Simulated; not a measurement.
# Cd (hcp) as a reference phase

Wanted: Cd (hcp) at rest, in the settings of the defect cells.

Calculated with an electronic-structure code; plane-wave PAW DFT, r2SCAN; relaxation of a reference phase for chemical potentials; PAW set soft_1.

### Step 1. The starting structure

The structure is hexagonal, space group P6_3/mmc (No. 194). The conventional cell has a = 2.979 Å, b = 2.979 Å, c = 5.618 Å, α = 90.00°, β = 90.00°, γ = 120.00°. Nearest to Cd lie 12 Cd at 2.98 to 3.29 Å.

### Step 2. Reference phase

Cell and atoms are relaxed together, until forces and stress fall under their thresholds.

r2scan/input.yaml reads:

```yaml
crystal:
  lattice:
    - [2.97887, 0.0, 0.0]
    - [-1.489435, 2.5797770946, 0.0]
    - [0.0, 0.0, 5.61765]
  atoms:
    - { symbol: Cd, position: [0.3333333333, 0.6666666667, 0.25] }
    - { symbol: Cd, position: [0.6666666667, 0.3333333333, 0.75] }
basis:
  ecutwfc: 500
  xc_grid: 2
hamiltonian:
  xc: r2scan
  pseudopotentials: { kind: paw, paw: { folder: soft_1 } }
kpoints:
  mp_grid: { grid: [15, 15, 7] }
scf:
  occupations: { method: fermi_dirac, width: 0.05 }
  max_iter: 150
output:
  forces: true
  stress: true
relax:
  f_tol: 0.01
  max_steps: 60
  cell: {}
checkpoint:
  write: "../r2scan.run"
  compress: false
  write_wavefunctions: false
  write_every: 100000
```

The run is started by

```
$ dft run input.yaml --threads 2 --pin off --max-ram 7536MiB --backend cpu --events-out ev --progress --plain --runs-dir out
```

Numbers of over 12 decimals in the logs are rounded to 6 here.

Log:

```text
[... repeated set-up lines and file paths are left out, and long positions are rounded to six places ...]
Engine: dft, aarch64-unknown-linux-gnu
Pseudopotentials: kind: paw
Pseudopotential: Cd, paw, valence charge 20, recommended cutoff 500 eV (meta_gga), soft_1/Cd.paw
Functional definition: r2SCAN
  parameter k0 = 0.174
  parameter k1 = 0.065
  parameter a1 = 4.9479
  exchange = r2scan_x(k0 = k0, k1 = k1, a1 = a1)
  correlation = r2scan_c
Crystal: 2 atoms, lattice volume = 43.171 Å³
Basis set: ecut = 500 eV, 1113 PW (Γ), exchange–correlation on 48×48×90 points (8 copies of the dense FFT grid, shifted against one another)
Bands: 24, of which v1, the nominal top of the filled ones, is band 20 counted from 1 (19 counted from 0)
Symmetry: 24 space group operations
Space group: P63/mmc (ITA 194), of the structure as read, at distance tolerance 3.5e-5 Å
k-points: 108 of 1575
Non-local potential: Cd, projectors of the file, l = 0: 3, l = 1: 2, l = 2: 2, l = 3: 1
PAW form: soft (Blöchl's): semilocal exchange-correlation on the pseudo side does not see the compensation charge
PAW frozen core: Cd, regenerated for the run's functional (the file was generated under x = pbe(κ = 0.804, μ = 0.219515), c = pbe(β = 0.066725))
PAW one-centre angular grid: Cd, 590 points (default); XC on 160 Gauss nodes
Initial density: superposition of atomic densities (chi_scale 0.1, normalization cell)
Initial wavefunctions: pseudopotential atomic-orbital guess
Functional: x = r2scan, c = r2scan; τ floored in thin density (d = 2e-4 eV/Å³)
iter 1 solved again at ethr=8.02e-4 eV; its pass at ethr=3.10e-3 eV (dr2=3.21e-1 eV) is discarded
SCF iter   1: F=—  HF=-16536.464166 eV  |F-HF|=—  |Δ(HF+E_count)|=         —  Δρ=2.62e-2  dr2=3.20e-1  dr2_τ=2.30e-2  ethr=8.02e-4  ⟨swp⟩=1.0  Hψ=13185  notcnv=0
preconditioner: auto → Kerker (q_TF=auto, 2.694 Å⁻¹)  [metal: Δε(μ)=0.044 eV  Ē_g=13.627 eV  σ=0.050 eV  W_gap=0.21  n_scr=22 (ndim 8)  ℏωp=27.7 eV  f_vac=0.000  D(μ)=0.47/eV (n_scr^D=2)]
SCF iter   2: F=—  HF=-16536.450430 eV  |F-HF|=—  |Δ(HF+E_count)|=   1.37e-2  Δρ=1.44e-2  dr2=9.47e-2  dr2_τ=1.94e-3  ethr=8.00e-4  ⟨swp⟩=2.6  Hψ=4219  notcnv=0
SCF iter   3: F=—  HF=-16536.492128 eV  |F-HF|=—  |Δ(HF+E_count)|=   4.17e-2  Δρ=5.24e-3  dr2=1.36e-2  dr2_τ=6.80e-4  ethr=2.37e-4  ⟨swp⟩=2.4  Hψ=4660  notcnv=0  defer=1
SCF iter   4: F=—  HF=-16536.499438 eV  |F-HF|=—  |Δ(HF+E_count)|=   7.31e-3  Δρ=1.64e-3  dr2=6.50e-4  dr2_τ=2.77e-5  ethr=3.39e-5  ⟨swp⟩=2.0  Hψ=4318  notcnv=0  defer=1
SCF iter   5: F=—  HF=-16536.500271 eV  |F-HF|=—  |Δ(HF+E_count)|=   8.33e-4  Δρ=2.73e-4  dr2=2.48e-5  dr2_τ=1.03e-6  ethr=1.63e-6  ⟨swp⟩=2.0  Hψ=3929  notcnv=0  defer=1
SCF iter   6: F=—  HF=-16536.500340 eV  |F-HF|=—  |Δ(HF+E_count)|=   6.92e-5  Δρ=7.00e-5  dr2=2.00e-6  dr2_τ=2.68e-8  ethr=6.20e-8  ⟨swp⟩=2.0  Hψ=4770  notcnv=0  defer=1
SCF iter   7: F=—  HF=-16536.500345 eV  |F-HF|=—  |Δ(HF+E_count)|=   5.38e-6  Δρ=2.54e-5  dr2=3.19e-7  dr2_τ=5.87e-9  ethr=5.00e-9  ⟨swp⟩=2.0  Hψ=3913  notcnv=0  defer=1
SCF iter   8: F=-16536.500346 eV  HF=-16536.500346 eV  |F-HF|=1.84e-8  |Δ(HF+E_count)|=   6.94e-7  Δρ=6.32e-6  dr2=1.87e-8  dr2_τ=2.58e-10  ethr=2.50e-10  ⟨swp⟩=4.8  Hψ=8805  notcnv=0
SCF 1 converged in 8 iterations: F = -16536.500346 eV  dr2 = 1.87e-8
  greatest PAW one-centre occupation: 1.002 electrons in one spin orbital (limit 2), on the Cd atom at site 1 (counted from 0), in its partial waves of l = 0
relax step   1: F+E_penalty+E_count = -16536.50034601 eV  Δ(F+E_penalty+E_count) = +0.000e0 eV  max|allowed force component| = 7.401e-17 eV/Å  Δτ_max = 0.0000 Å  P = +0.454 GPa  Ω = 43.171 Å³  (8 SCF iters, dr2 threshold 1.00e-7 eV, accepted)
[... the SCF cycles and remarks between the steps are left out from here to the last step ...]
relax step   2: F+E_penalty+E_count = -16536.50566699 eV  Δ(F+E_penalty+E_count) = -5.321e-3 eV  max|allowed force component| = 6.476e-17 eV/Å  Δτ_max = 0.0000 Å  P = -0.063 GPa  Ω = 43.780 Å³  energy of the carried Pulay correction = -5.634e-4 eV  (7 SCF iters, dr2 threshold 2.00e-7 eV, accepted)
relax step   3: F+E_penalty+E_count = -16536.48681891 eV  Δ(F+E_penalty+E_count) = +1.885e-2 eV  max|allowed force component| = 3.654e-16 eV/Å  Δτ_max = 0.0000 Å  P = +1.991 GPa  Ω = 43.632 Å³  energy of the carried Pulay correction = -3.876e-4 eV  (9 SCF iters, dr2 threshold 2.00e-7 eV, rejected (line search))
relax step   4: F+E_penalty+E_count = -16536.50745451 eV  Δ(F+E_penalty+E_count) = -1.788e-3 eV  max|allowed force component| = 7.401e-17 eV/Å  Δτ_max = 0.0000 Å  P = -0.110 GPa  Ω = 44.225 Å³  energy of the carried Pulay correction = -9.635e-4 eV  (11 SCF iters, accepted)
relax step   5: F+E_penalty+E_count = -16536.50774724 eV  Δ(F+E_penalty+E_count) = -2.927e-4 eV  max|allowed force component| = 6.014e-17 eV/Å  Δτ_max = 0.0000 Å  P = -0.021 GPa  Ω = 44.069 Å³  energy of the carried Pulay correction = -8.217e-4 eV  (6 SCF iters, dr2 threshold 1.77e-7 eV, accepted)
Initial wavefunctions: pseudopotential atomic-orbital guess (no wavefunctions were taken with the density)
iter 1 solved again at ethr=5.96e-9 eV; its pass at ethr=3.10e-3 eV (dr2=2.38e-6 eV) is discarded
SCF iter   1: F=—  HF=-16536.508308 eV  |F-HF|=—  |Δ(HF+E_count)|=         —  Δρ=2.67e-4  dr2=9.92e-7  dr2_τ=8.35e-6  ethr=5.96e-9  ⟨swp⟩=3.4  Hψ=17004  notcnv=0
SCF iter   2: F=—  HF=-16536.508508 eV  |F-HF|=—  |Δ(HF+E_count)|=   2.00e-4  Δρ=1.36e-4  dr2=2.75e-7  dr2_τ=3.90e-6  ethr=2.48e-9  ⟨swp⟩=2.0  Hψ=3905  notcnv=0
SCF iter   3: F=—  HF=-16536.508614 eV  |F-HF|=—  |Δ(HF+E_count)|=   1.06e-4  Δρ=5.36e-6  dr2=7.74e-9  dr2_τ=1.14e-9  ethr=6.87e-10  ⟨swp⟩=2.0  Hψ=4207  notcnv=0
SCF iter   4: F=—  HF=-16536.508614 eV  |F-HF|=—  |Δ(HF+E_count)|=   2.27e-8  Δρ=1.87e-6  dr2=1.55e-9  dr2_τ=1.97e-10  ethr=1.94e-11  ⟨swp⟩=2.0  Hψ=3905  notcnv=0
SCF iter   5: F=—  HF=-16536.508614 eV  |F-HF|=—  |Δ(HF+E_count)|=   3.63e-9  Δρ=6.94e-7  dr2=1.67e-10  dr2_τ=1.67e-11  ethr=3.89e-12  ⟨swp⟩=2.0  Hψ=3905  notcnv=0
SCF iter   6: F=—  HF=-16536.508614 eV  |F-HF|=—  |Δ(HF+E_count)|=  2.84e-10  Δρ=2.73e-7  dr2=4.47e-11  dr2_τ=4.70e-12  ethr=1.00e-12  ⟨swp⟩=5.8  Hψ=10949  notcnv=0
SCF iter   7: F=-16536.508614 eV  HF=-16536.508614 eV  |F-HF|=3.64e-12  |Δ(HF+E_count)|=  1.46e-11  Δρ=9.65e-8  dr2=3.65e-12  dr2_τ=8.54e-13  ethr=1.00e-12  ⟨swp⟩=5.0  Hψ=10822  notcnv=0
SCF 6 converged in 7 iterations: F = -16536.508614 eV  dr2 = 3.65e-12
relax step   6: F+E_penalty+E_count = -16536.50861378 eV  Δ(F+E_penalty+E_count) = -8.665e-4 eV  max|allowed force component| = 1.018e-16 eV/Å  Δτ_max = 0.0000 Å  P = -0.019 GPa  Ω = 44.069 Å³  stress off target by 3.19e-2 GPa  SCF on the basis re-selected at this cell (its energy is not comparable with the rows above)  (7 SCF iters)
basis re-selected at this cell: Δ(F+E_penalty+E_count) = -8.665e-4 eV, ΔP = +0.001 GPa vs the last step (what re-selecting the basis moved, of the pressure what is left beyond the Pulay correction that the steps carried, after the strain that the cell walked [...]
SCF converged after 7 iterations
Free energy (F): -16536.508614 eV
Harris-Foulkes:  -16536.508614 eV  (|F-HF|=3.64e-12)
Internal energy: -16536.505777 eV  (E = F + TS)
E sigma→0 (E₀):  -16536.507195 eV
Entropy (-TS):   -0.002837 eV (-1.418 meV/atom)
Fermi energy:    14.309297 eV
--- Per-component energies (eV) ---
  E_band       = -851.762397
  E_kinetic    = 881.657177
  E_local      = -6020.765810  (includes V_loc(G=0)·N_el)
  E_nonlocal   = 238.757204
  E_hartree    = 2803.301773
  E_xc         = -298.107705
  E_vxc        = -435.393946  (∫ρ·V_xc dr)
  E_paw        = -8239.660701  (= ΣΔE_a)
  E_vpaw       = -1152.838109  (= ΣTr[D̂ρ^β])
  E_aug_tail   = 0.000033  (compensation charges beyond the density's cutoff)
  E_vtau       = 30.217438  (kinetic-family band-sum trace: ∫τ·v_τ [+ j·A + Jᵃ·Aᵃ] dr)
  E_ewald      = -5900.558219
  E_core_change = -1.129529  (= ΣΔE_core)
  E_smearing   = -0.002837  (= −TS)
  E_closure    = 0.000000  (closes the sum)
  Σ components = -16536.508614   (vs F -16536.508614, Δ=0.00e0)
--- Forces (eV/Å), atoms counted from 1 ---
  atom   1  Cd     0.00000000    -0.00000000     0.00000000
  atom   2  Cd    -0.00000000     0.00000000    -0.00000000
  max |Σ_I F_I| component: 1.85e-17 eV/Å
--- Stress (GPa, compression-positive) ---
       -0.031876      -0.000000       0.000000
       -0.000000      -0.031876      -0.000000
        0.000000      -0.000000       0.006192
  P = ⅓ Tr σ = -0.0192 GPa (-0.192 kbar)
--- Relaxed structure (5 steps of the walk, 4 accepted, 1 SCFs on fresh bases) ---
  F+E_penalty+E_count = -16536.50861378 eV   max|allowed force component| = 1.018e-16 eV/Å   (the final SCF, on the basis selected at the relaxed cell)
  cell:  # Å, volume = 44.0688 Å³
    - [2.961674, 0, 0]
    - [-1.480837, 2.564885, 1.2850830007508327e-18]
    - [0, 2.7983605770898374e-18, 5.801311]
  atoms:
    - { symbol: Cd, position: [0.333333, 0.666667, 0.25] }
    - { symbol: Cd, position: [0.666667, 0.333333, 0.75] }
```

The job ended after 37 s (2 threads of Arm Neoverse V2, shared host; peak memory 0.4 GiB).

Relaxation path:

| step | energy less that of the first step (eV) | largest force component (eV/Å) | pressure (GPa) | volume (Å³) |
| --- | --- | --- | --- | --- |
| 1 | 0.0000 | 0.0000 | 0.45 | 43.17 |
| 2 | -0.0053 | 0.0000 | -0.06 | 43.78 |
| 3 | 0.0135 | 0.0000 | 1.99 | 43.63 |
| 4 | -0.0071 | 0.0000 | -0.11 | 44.22 |
| 5 | -0.0074 | 0.0000 | -0.02 | 44.07 |
| 6* | -0.0083 | 0.0000 | -0.02 | 44.07 |

Relaxation steps marked * repeat the geometry before them on a plane-wave basis chosen anew for their cell, so energy and pressure can jump there. Relaxation step 3 was tried and not accepted.

Forces are held to the 24 operations that the run works with; a distortion that breaks them can't arise in this run.

| conventional cell, symmetrised | before | after | change |
| --- | --- | --- | --- |
| a (Å) | 2.979 | 2.962 | -0.6 % |
| b (Å) | 2.979 | 2.962 | -0.6 % |
| c (Å) | 5.618 | 5.801 | +3.3 % |
| volume (Å³/atom) | 21.59 | 22.03 | +2.1 % |

Final coordinates:

```
Cd
1.0
     2.96167    0.00000    0.00000
    -1.48084    2.56489    0.00000
     0.00000    0.00000    5.80131
Cd
2
Direct
  0.33333 0.66667 0.25000
  0.66667 0.33333 0.75000
```

This step gave:

* energy per atom on the program's zero: -8268.2536 eV

The relaxation ends with a pressure of -0.02 GPa.

### Step 3. What came out

| Quantity | Value |
| --- | --- |
| volume per atom, start and end | 21.59 and 22.03 Å³ |
| cell vectors at the end, lengths | 2.962, 2.962, 5.801 Å |

In words: The cell grew by 2.1 % in volume. The energy per atom is on the program's own zero and has a meaning only in differences between runs alike.

[Logs are printed without paths, hosts, clocks, repeated set-up lines and the standing remarks that a program may print on its own settings, such as how far it seeks lower states.]

[Elemental Th, Pa, Ac and Ra were run at their measured lattice, without relaxation.]

[Hosts, paths, dates, database ids (printed as entryN), source tags and the programs' standing remarks are cut or masked in the printed files.]
